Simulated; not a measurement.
# PbSe: band edges against volume, part 2 of 4

Aim: follow the gap, extrema and masses of PbSe with volume. The cell was relaxed beforehand at this level; its volume lies 9.2 % under that of the starting entry.

DFT LDA, scalar-relativistic, plane waves, PAW.

So far. Step 4 (Bands over the whole zone, band mesh 10×10×10, V/V0 …): On this path the gap is direct, 0.67 eV, with the valence top between Σ0 and Γ and the conduction bottom between Σ0 and Γ.

### Step 5. Effective masses, V/V0 1.06

The curvature is taken from levels at small steps around each extremum, in 13 directions and at two step lengths.

File input.yaml:

```yaml
crystal:
  lattice:
    - [2.1319897635, -6.0338645766, 0.0]
    - [2.1319897635, 6.0338645766, 0.0]
    - [0.0, 0.0, 4.4002116822]
  atoms:
    - { symbol: Pb, position: [0.6311892065, 0.3688107935, 0.75] }
    - { symbol: Pb, position: [0.3688107935, 0.6311892065, 0.25] }
    - { symbol: Se, position: [0.863763721, 0.136236279, 0.75] }
    - { symbol: Se, position: [0.136236279, 0.863763721, 0.25] }
kpoints:
  mp_grid: { grid: [8, 8, 6] }
hamiltonian:
  xc: lda
scf:
  occupations: { method: gaussian, width: 0.01 }
  n_extra_bands: 10
output:
  eigenvalues: true
  eigenstates:
    kpoints:
      - [-0.5, -0.5, 0.401344916]
      - [-0.497285466, -0.497285466, 0.401344916]
      - [-0.507682555, -0.492317445, 0.401344916]
      - [-0.5, -0.5, 0.40694744]
      - [-0.503512922, -0.492648148, 0.401344916]
      - [-0.492648148, -0.503512922, 0.401344916]
      - [-0.498080535, -0.498080535, 0.405306499]
      - [-0.498080535, -0.498080535, 0.397383334]
      [... 257 more points cut here ...]
checkpoint:
  read: start.run
  write: ck
  compress: false
  write_wavefunctions: false
  write_every: 100000
```

The run is started by

```
dft run input.yaml --threads 4 --pin off --max-ram 8192MiB --backend cpu --events-out ev --progress --plain --runs-dir out
```

Numbers of over 12 decimals in the logs are rounded to 6 here.

Log:

```text
[...]
Crystal: 4 atoms, lattice volume = 113.210 Å³
Basis set: ecut = 420 eV, 2217 PW (Γ)
Bands: 40, of which v1, the nominal top of the filled ones, is band 30 counted from 1 (29 counted from 0)
Symmetry: 8 space group operations
[...]
k-points: 84 of 384
[...]
SCF iter   7: F=-33973.100120 eV  HF=-33973.100120 eV  |F-HF|=2.18e-11  |Δ(HF+E_count)|=    0.00e0  Δρ=6.20e-8  dr2=2.44e-12  ethr=1.00e-12  ⟨swp⟩=1.1  Hψ=7118  notcnv=0
SCF 1 converged in 7 iterations: F = -33973.100120 eV  dr2 = 2.44e-12
[...]
SCF converged after 7 iterations
Free energy (F): -33973.100120 eV
[...]
Internal energy: -33973.100120 eV  (E = F + TS)
E sigma→0 (E₀):  -33973.100120 eV
Fermi energy:    8.810499 eV
[...]
--- Band table (eV; the first three rows and the last of 84) ---
  k-point 0: bands = [... 26 lower, 6.0956, 6.6377, 6.9713, 7.8933, 12.6893, 12.7349, 13.0802, 13.6900, ... 6 higher]
  k-point 1: bands = [... 26 lower, 6.3082, 6.8305, 7.2815, 7.6744, 12.2077, 12.2981, 12.3572, 12.9586, ... 6 higher]
  k-point 2: bands = [... 26 lower, 6.8716, 7.2825, 7.5479, 7.9972, 10.5766, 10.8071, 11.0261, 11.5008, ... 6 higher]
  k-point 83: bands = [... 26 lower, 7.3633, 7.3633, 7.9032, 7.9032, 9.5614, 9.5614, 11.1004, 11.1004, ... 6 higher]
```

Elapsed: 14 s, on 4 threads of Arm Neoverse V2, shared host; peak memory 0.79 GiB.

Numbers from this step:

| Quantity | Value |
| --- | --- |
| gap | 0.6633 eV |
| least direct gap at the extrema | 0.6725 eV |

Principal masses from central differences at 0.008 and 0.03 1/Å; none where several bands meet, where no mass tensor could be fitted or where the gap at the point is too small for a parabola. Band extrema:

```
      band            point      k1      k2      k3  valleys in the zone  degeneracy  E - E_VBM (eV)  direct gap there (eV)  m1 (m_e)  m2 (m_e)  m3 (m_e)  DOS mass of one valley (m_e)  conductivity mass (m_e)  non-parabolicity (1/eV)
conduction   (-0.5,0.5,0.4)    -0.5    -0.5  0.4013                    2           1          0.7062                 0.7218    0.0984     0.122      1.81                         0.279                    0.158                     0.73
conduction   Γ-SIGMA_0 0.75   0.212   0.212       0                    2           1          0.6633                 0.6729    0.0946     0.102     0.167                         0.117                    0.114                      1.2
conduction   (-0.61,0.39,0)  0.3906  0.3906       0                    2           1          0.7576                  1.589    0.0783     0.638      1.56                         0.427                      0.2                     0.35
   valence  (-0.5,0.5,0.39)    -0.5    -0.5  0.3882                    2           1               0                  0.711    0.0883     0.118      1.85                         0.268                    0.147                      1.5
   valence   Γ-SIGMA_0 0.74  0.2085  0.2085       0                    2           1         -0.0055                 0.6725    0.0989     0.116      0.96                         0.223                    0.152                      1.9
```

Cartesian directions of the cell. Directional masses, by row:

```
      band            point  branch from the edge  offset from the edge (eV)  m along 100 (m_e)  m along 010 (m_e)  m along 001 (m_e)  m along 110 (m_e)  m along 101 (m_e)  m along 011 (m_e)  m along 111 (m_e)
conduction   (-0.5,0.5,0.4)                     1                          0              0.121               1.46              0.098              0.231              0.108              0.188              0.159
conduction   Γ-SIGMA_0 0.75                     1                          0             0.0945              0.167              0.102              0.121             0.0984              0.127              0.114
conduction   (-0.61,0.39,0)                     1                          0              0.639             0.0783               1.57              0.139              0.908              0.149                0.2
   valence  (-0.5,0.5,0.39)                     1                          0              0.117               1.92             0.0882              0.221              0.101              0.168              0.147
   valence   Γ-SIGMA_0 0.74                     1                          0             0.0988              0.968              0.116              0.179              0.107              0.207              0.152
```

At V/V0 = 1.06 the gap is 0.66 eV, from k = (-0.5, 0.5, 0.39) to Γ–Σ0 at 0.75.

### Step 6. Another volume, V/V0 1.03

The next volume of the series.

The cell differs from the one that the last finished run ended in (a 6.399 → 6.254 Å, b 6.399 → 6.254 Å, c 4.400 → 4.411 Å, γ 141.1 → 140.4°).

File input.yaml:

```yaml
crystal:
  lattice:
    - [2.1188268933, -5.8845427233, 0.0]
    - [2.1188268933, 5.8845427233, 0.0]
    - [0.0, 0.0, 4.411409825]
  atoms:
    - { symbol: Pb, position: [0.626348354, 0.373651646, 0.75] }
    - { symbol: Pb, position: [0.373651646, 0.626348354, 0.25] }
    - { symbol: Se, position: [0.8665900191, 0.1334099809, 0.75] }
    - { symbol: Se, position: [0.1334099809, 0.8665900191, 0.25] }
kpoints:
  mp_grid: { grid: [8, 8, 6] }
hamiltonian:
  xc: lda
scf:
  occupations: { method: gaussian, width: 0.02 }
output:
  forces: true
  stress: true
  eigenvalues: true
relax:
  adjacent_minimum: "off"
  f_tol: 0.001
  max_steps: 60
  cell: { stress_tol: 0.02, fix: [volume] }
```

Log:

```text
[...]
Crystal: 4 atoms, lattice volume = 110.006 Å³
Basis set: ecut = 420 eV, 2167 PW (Γ)
Bands: 36, of which v1, the nominal top of the filled ones, is band 30 counted from 1 (29 counted from 0)
Symmetry: 8 space group operations
[...]
k-points: 84 of 384
[...]
cell:  # Å, volume = 110.0058 Å³
    - [2.116315, -5.924683, -3.9153132088444195e-19]
    - [2.116315, 5.924683, 3.9153132088443463e-19]
    - [0, 2.935156046885215e-19, 4.386722]
  atoms:
    - { symbol: Pb, position: [0.628604, 0.371396, 0.750000] }
    - { symbol: Pb, position: [0.371396, 0.628604, 0.250000] }
    - { symbol: Se, position: [0.865304, 0.134696, 0.750000] }
    - { symbol: Se, position: [0.134696, 0.865304, 0.250000] }
[key lines of the parts left out:]
SCF converged after 6 iterations
Free energy (F): -33973.131459 eV
Fermi energy:    9.223452 eV
P = ⅓ Tr σ = -1.1360 GPa (-11.360 kbar)
```

It took 23 s on 4 threads; peak memory 0.6 GiB.

The steps of the relaxation:

```
step  energy less that of the first step (eV)  largest force component (eV/Å)  pressure (GPa)  volume (Å³)
   1                                   0.0000                          0.1238           -1.64       110.01
   2                                  -0.0010                          0.1231           -0.68       110.01
   3                                  -0.0048                          0.0043           -1.15       110.01
   4                                  -0.0049                          0.0019           -1.14       110.01
   5                                  -0.0049                          0.0001           -1.14       110.01
  6*                                  -0.0049                          0.0000           -1.14       110.01
```

Relaxation steps marked * repeat the geometry before them on a plane-wave basis chosen anew for their cell, so energy and pressure can jump there.

Forces are held to the 8 operations that the run works with; a distortion that breaks them can't arise in this run.

```
conventional cell, symmetrised  before   after  change
                         a (Å)   4.238   4.233  -0.1 %
                         b (Å)  11.769  11.849  +0.7 %
                         c (Å)   4.411   4.387  -0.6 %
              volume (Å³/atom)   27.50   27.50  -0.0 %
```

The atoms that moved most (Å, as changes of fractional coordinates times the final cell):

```
atom     dx      dy     dz  length
 Pb2  0.000   0.027  0.000   0.027
 Pb1  0.000  -0.027  0.000   0.027
 Se3  0.000   0.015  0.000   0.015
 Se4  0.000  -0.015  0.000   0.015
```

The relaxation ends with a largest force component of 4.7e-5 eV/Å.

### Step 7. Bands over the whole zone, band mesh 10×10×10, V/V0 1.03

File input.yaml:

```yaml
crystal:
  lattice:
    - [2.1163152261, -5.9246825446, 0.0]
    - [2.1163152261, 5.9246825446, 0.0]
    - [0.0, 0.0, 4.3867224924]
  atoms:
    - { symbol: Pb, position: [0.6286040651, 0.3713959349, 0.75] }
    - { symbol: Pb, position: [0.3713959349, 0.6286040651, 0.25] }
    - { symbol: Se, position: [0.8653043661, 0.1346956339, 0.75] }
    - { symbol: Se, position: [0.1346956339, 0.8653043661, 0.25] }
kpoints:
  mp_grid: { grid: [8, 8, 6] }
  band_path:
    path:
      - [[0.0, 0.0, 0.0], [-0.5, 0.5, 0.0], [-0.28189852, 0.71810148, 0.0]]
      - [[0.28189852, 0.28189852, 0.0], [0.0, 0.0, 0.0], [0.0, 0.0, 0.5], [0.28189852, 0.28189852, 0.5]]
      - [[-0.28189852, 0.71810148, 0.5], [-0.5, 0.5, 0.5], [-0.5, 0.5, 0.0]]
      - [[0.0, 0.0, 0.0], [0.0, 0.5, 0.0], [0.0, 0.5, 0.5], [0.0, 0.0, 0.5], [-0.5, 0.5, 0.5]]
    npoints: 8
hamiltonian:
  xc: lda
scf:
  occupations: { method: gaussian, width: 0.01 }
  n_extra_bands: 10
output:
  eigenvalues: true
  boltztrap: { nscf_kmesh: [10, 10, 10] }
checkpoint:
  read: start.run
  write: ck
  compress: false
  write_wavefunctions: false
  write_every: 100000
```

Log:

```text
[...]
Crystal: 4 atoms, lattice volume = 110.006 Å³
Basis set: ecut = 420 eV, 2151 PW (Γ)
Bands: 40, of which v1, the nominal top of the filled ones, is band 30 counted from 1 (29 counted from 0)
Symmetry: 8 space group operations
[...]
k-points: 84 of 384
[...]
--- Band table (eV; the first three rows and the last of 84) ---
  k-point 0: bands = [... 26 lower, 6.5045, 6.9574, 7.3533, 8.2519, 13.0521, 13.1435, 13.5379, 14.0835, ... 6 higher]
  k-point 1: bands = [... 26 lower, 6.7184, 7.1562, 7.6625, 8.0319, 12.5848, 12.7477, 12.8462, 13.3565, ... 6 higher]
  k-point 2: bands = [... 26 lower, 7.2821, 7.6301, 7.9628, 8.3794, 11.0579, 11.1676, 11.4531, 11.8798, ... 6 higher]
  k-point 83: bands = [... 26 lower, 7.8346, 7.8346, 8.2689, 8.2689, 9.9973, 9.9973, 11.5648, 11.5648, ... 6 higher]
[key lines of the parts left out:]
SCF converged after 7 iterations
Free energy (F): -33973.131459 eV
Fermi energy:    9.223331 eV
```

It took 12 s on 4 threads; peak memory 0.63 GiB.

Electronic bands along the path, in eV, zero at the Fermi level of the run; v1 is the highest filled band, c1 the lowest empty one:

```
     point     v4     v3     v2     v1    c1    c2    c3    c4
         Γ  -2.72  -2.27  -1.87  -0.97  3.83  3.92  4.32  4.86
   halfway  -3.05  -2.15  -1.88  -0.92  2.57  3.43  4.13  4.34
         Y  -2.58  -2.05  -1.64  -1.22  0.61  3.77  3.79  4.05
   halfway  -2.21  -2.01  -1.25  -1.16  0.41  2.41  2.47  3.67
        C0  -1.65  -1.61  -1.01  -0.85  0.77  0.80  0.98  2.05
jump to Σ0  -1.65  -1.61  -1.01  -0.85  0.77  0.80  0.98  2.05
   halfway  -2.19  -1.40  -1.06  -1.03  1.31  2.57  2.75  2.96
         Γ  -2.72  -2.27  -1.87  -0.97  3.83  3.92  4.32  4.86
   halfway  -2.25  -1.84  -1.36  -1.23  2.66  2.71  2.85  3.38
         Z  -1.41  -1.41  -0.44  -0.44  0.90  0.90  1.75  1.75
   halfway  -2.99  -2.99  -2.48  -2.48  3.45  3.45  4.38  4.38
        A0  -3.40  -3.40  -1.85  -1.85  2.56  2.56  5.13  5.13
jump to E0  -3.40  -3.40  -1.85  -1.85  2.56  2.56  5.13  5.13
   halfway  -1.75  -1.75  -1.38  -1.38  1.33  1.33  3.62  3.62
         T  -1.39  -1.39  -0.95  -0.95  0.77  0.77  2.34  2.34
   halfway  -2.02  -1.36  -1.11  -1.07  0.75  1.36  2.93  3.95
         Y  -2.58  -2.05  -1.64  -1.22  0.61  3.77  3.79  4.05
 jump to Γ  -2.72  -2.27  -1.87  -0.97  3.83  3.92  4.32  4.86
   halfway  -2.32  -1.54  -1.51  -0.84  1.77  2.77  2.83  3.53
         S  -1.81  -1.43  -1.01  -0.69  0.99  1.02  1.14  2.22
   halfway  -2.89  -2.85  -1.98  -1.50  2.06  2.96  3.04  3.73
         R  -3.89  -3.89  -1.78  -1.78  2.56  2.56  5.19  5.19
   halfway  -2.98  -2.98  -2.10  -2.10  3.17  3.17  3.79  3.79
         Z  -1.41  -1.41  -0.44  -0.44  0.90  0.90  1.75  1.75
   halfway  -1.50  -1.50  -0.68  -0.68  1.18  1.18  2.04  2.04
         T  -1.39  -1.39  -0.95  -0.95  0.77  0.77  2.34  2.34
```

On this path the gap is direct, 0.61 eV, with the valence top between Σ0 and Γ and the conduction bottom between Σ0 and Γ.

### Step 8. Curvature at the band edges, V/V0 1.03

input.yaml, the sections that differ from step 7:

```yaml
kpoints:
  mp_grid: { grid: [8, 8, 6] }
output:
  eigenvalues: true
  eigenstates:
    kpoints:
      - [0.210780397, 0.210780397, 0.0]
      - [0.213474974, 0.213474974, 0.0]
      - [0.203236857, 0.218323937, 0.0]
      - [0.210780397, 0.210780397, 0.005585349]
      - [0.207351662, 0.218019839, 0.0]
      - [0.218019839, 0.207351662, 0.0]
      - [0.21268575, 0.21268575, 0.003949438]
      - [0.21268575, 0.21268575, -0.003949438]
      [... 257 more points cut here ...]
# crystal, hamiltonian, scf, checkpoint: as in step 7
```

Log:

```text
[...]
Crystal: 4 atoms, lattice volume = 110.006 Å³
Basis set: ecut = 420 eV, 2151 PW (Γ)
Bands: 40, of which v1, the nominal top of the filled ones, is band 30 counted from 1 (29 counted from 0)
Symmetry: 8 space group operations
[...]
k-points: 84 of 384
[...]
--- Band table (eV; the first three rows and the last of 84) ---
  k-point 0: bands = [... 26 lower, 6.5045, 6.9574, 7.3533, 8.2519, 13.0521, 13.1435, 13.5379, 14.0835, ... 6 higher]
  k-point 1: bands = [... 26 lower, 6.7184, 7.1562, 7.6625, 8.0319, 12.5848, 12.7477, 12.8462, 13.3565, ... 6 higher]
  k-point 2: bands = [... 26 lower, 7.2821, 7.6301, 7.9628, 8.3794, 11.0579, 11.1676, 11.4531, 11.8798, ... 6 higher]
  k-point 83: bands = [... 26 lower, 7.8346, 7.8346, 8.2689, 8.2689, 9.9973, 9.9973, 11.5648, 11.5648, ... 6 higher]
[key lines of the parts left out:]
SCF converged after 7 iterations
Free energy (F): -33973.131459 eV
Fermi energy:    9.223331 eV
```

Run time: 13 s. Hardware: 4 threads; peak memory 0.77 GiB; 49 s of CPU time.

At V/V0 = 1.03 the gap is 0.61 eV, from Γ–Σ0 at 0.74 to Γ–Σ0 at 0.75, against 0.66 eV (k = (-0.5, 0.5, 0.39) to Γ–Σ0 at 0.75) at 1.06.

### Step 9. Another volume, V/V0 0.97

The next volume of the series.

The cell differs from the one that the last finished run ended in (a 6.291 → 6.130 Å, b 6.291 → 6.130 Å, c 4.387 → 4.324 Å, γ 140.7 → 140.4°).

File input.yaml:

```yaml
crystal:
  lattice:
    - [2.0768588419, -5.7679863437, 0.0]
    - [2.0768588419, 5.7679863437, 0.0]
    - [0.0, 0.0, 4.3240320996]
  atoms:
    - { symbol: Pb, position: [0.626348354, 0.373651646, 0.75] }
    - { symbol: Pb, position: [0.373651646, 0.626348354, 0.25] }
    - { symbol: Se, position: [0.8665900191, 0.1334099809, 0.75] }
    - { symbol: Se, position: [0.1334099809, 0.8665900191, 0.25] }
kpoints:
  mp_grid: { grid: [8, 8, 6] }
hamiltonian:
  xc: lda
scf:
  occupations: { method: gaussian, width: 0.02 }
output:
  forces: true
  stress: true
  eigenvalues: true
relax:
  adjacent_minimum: "off"
  f_tol: 0.001
  max_steps: 60
  cell: { stress_tol: 0.02, fix: [volume] }
```

Log:

```text
[...]
Crystal: 4 atoms, lattice volume = 103.598 Å³
Basis set: ecut = 420 eV, 2011 PW (Γ)
Bands: 36, of which v1, the nominal top of the filled ones, is band 30 counted from 1 (29 counted from 0)
Symmetry: 8 space group operations
[...]
k-points: 84 of 384
[...]
--- Relaxed structure (5 steps of the walk, 4 accepted, 1 SCFs on fresh bases) ---
[...]
cell:  # Å, volume = 103.5977 Å³
    - [2.078125, -5.737091, 0.0]
    - [2.078125, 5.737091, 0.0]
    - [0.0, 0.0, 4.344668]
  atoms:
    - { symbol: Pb, position: [0.624383, 0.375617, 0.750000] }
    - { symbol: Pb, position: [0.375617, 0.624383, 0.25] }
    - { symbol: Se, position: [0.867660, 0.132340, 0.750000] }
    - { symbol: Se, position: [0.132340, 0.867660, 0.25] }
[key lines of the parts left out:]
SCF converged after 5 iterations
Free energy (F): -33973.129120 eV
Fermi energy:    10.148656 eV
P = ⅓ Tr σ = 1.4863 GPa (14.863 kbar)
```

It took 23 s on 4 threads; peak memory 0.58 GiB; 90 s of CPU time.

Step by step:

```
step  energy less that of the first step (eV)  largest force component (eV/Å)  pressure (GPa)  volume (Å³)
   1                                   0.0000                          0.1375            1.93       103.60
   2                                   0.0047                          0.1904            0.98       103.60
   3                                  -0.0045                          0.0017            1.49       103.60
   4                                  -0.0045                          0.0011            1.49       103.60
   5                                  -0.0045                          0.0002            1.49       103.60
  6*                                  -0.0045                          0.0002            1.49       103.60
```

Relaxation steps marked * repeat the geometry before them on a plane-wave basis chosen anew for their cell, so energy and pressure can jump there. Relaxation step 2 was tried and not accepted.

Forces are held to the 8 operations that the run works with; a distortion that breaks them can't arise in this run.

```
conventional cell, symmetrised  before   after  change
                         a (Å)   4.154   4.156  +0.1 %
                         b (Å)  11.536  11.474  -0.5 %
                         c (Å)   4.324   4.345  +0.5 %
              volume (Å³/atom)   25.90   25.90  +0.0 %
```

The atoms that moved most (Å, as changes of fractional coordinates times the final cell):

```
atom     dx      dy     dz  length
 Pb1  0.000   0.023  0.000   0.023
 Pb2  0.000  -0.023  0.000   0.023
 Se3  0.000  -0.012  0.000   0.012
 Se4  0.000   0.012  0.000   0.012
```

The relaxation ends with a largest force component of 2.4e-4 eV/Å.

### Step 10. Band mesh and path, band mesh 10×10×10, V/V0 0.97

File input.yaml:

```yaml
crystal:
  lattice:
    - [2.0781253098, -5.7370909851, 0.0]
    - [2.0781253098, 5.7370909851, 0.0]
    - [0.0, 0.0, 4.3446684818]
  atoms:
    - { symbol: Pb, position: [0.6243828986, 0.3756171014, 0.75] }
    - { symbol: Pb, position: [0.3756171014, 0.6243828986, 0.25] }
    - { symbol: Se, position: [0.8676602006, 0.1323397994, 0.75] }
    - { symbol: Se, position: [0.1323397994, 0.8676602006, 0.25] }
kpoints:
  mp_grid: { grid: [8, 8, 6] }
  band_path:
    path:
      - [[0.0, 0.0, 0.0], [-0.5, 0.5, 0.0], [-0.28280198, 0.71719802, 0.0]]
      - [[0.28280198, 0.28280198, 0.0], [0.0, 0.0, 0.0], [0.0, 0.0, 0.5], [0.28280198, 0.28280198, 0.5]]
      - [[-0.28280198, 0.71719802, 0.5], [-0.5, 0.5, 0.5], [-0.5, 0.5, 0.0]]
      - [[0.0, 0.0, 0.0], [0.0, 0.5, 0.0], [0.0, 0.5, 0.5], [0.0, 0.0, 0.5], [-0.5, 0.5, 0.5]]
    npoints: 8
hamiltonian:
  xc: lda
scf:
  occupations: { method: gaussian, width: 0.01 }
  n_extra_bands: 10
output:
  eigenvalues: true
  boltztrap: { nscf_kmesh: [10, 10, 10] }
checkpoint:
  read: start.run
  write: ck
  compress: false
  write_wavefunctions: false
  write_every: 100000
```

Log:

```text
[...]
Crystal: 4 atoms, lattice volume = 103.598 Å³
Basis set: ecut = 420 eV, 2015 PW (Γ)
Bands: 40, of which v1, the nominal top of the filled ones, is band 30 counted from 1 (29 counted from 0)
Symmetry: 8 space group operations
[...]
k-points: 84 of 384
[...]
--- Band table (eV; the first three rows and the last of 84) ---
  k-point 0: bands = [... 26 lower, 7.3664, 7.6578, 8.1646, 9.0361, 13.8982, 14.0282, 14.5841, 15.0180, ... 6 higher]
  k-point 1: bands = [... 26 lower, 7.5863, 7.8712, 8.4885, 8.8158, 13.4580, 13.7628, 13.8867, 14.2764, ... 6 higher]
  k-point 2: bands = [... 26 lower, 8.1598, 8.3935, 8.8773, 9.2332, 12.0064, 12.1147, 12.4059, 12.7458, ... 6 higher]
  k-point 83: bands = [... 26 lower, 8.8211, 8.8211, 9.0930, 9.0930, 11.0039, 11.0039, 12.5855, 12.5855, ... 6 higher]
[key lines of the parts left out:]
SCF converged after 3 iterations
Free energy (F): -33973.129120 eV
Fermi energy:    10.148656 eV
```

It took 11 s on 4 threads; peak memory 0.61 GiB.

(Part 2 of 4 ends here.)

[Launcher and loader lines and one remark on files are left out of these logs.]

[Logs are printed without paths, hosts, clocks, repeated set-up lines and the standing remarks that a program may print on its own settings, such as how far it seeks lower states.]

[Hosts, paths, dates, database ids (printed as entryN), source tags and the programs' standing remarks are cut or masked in the printed files.]
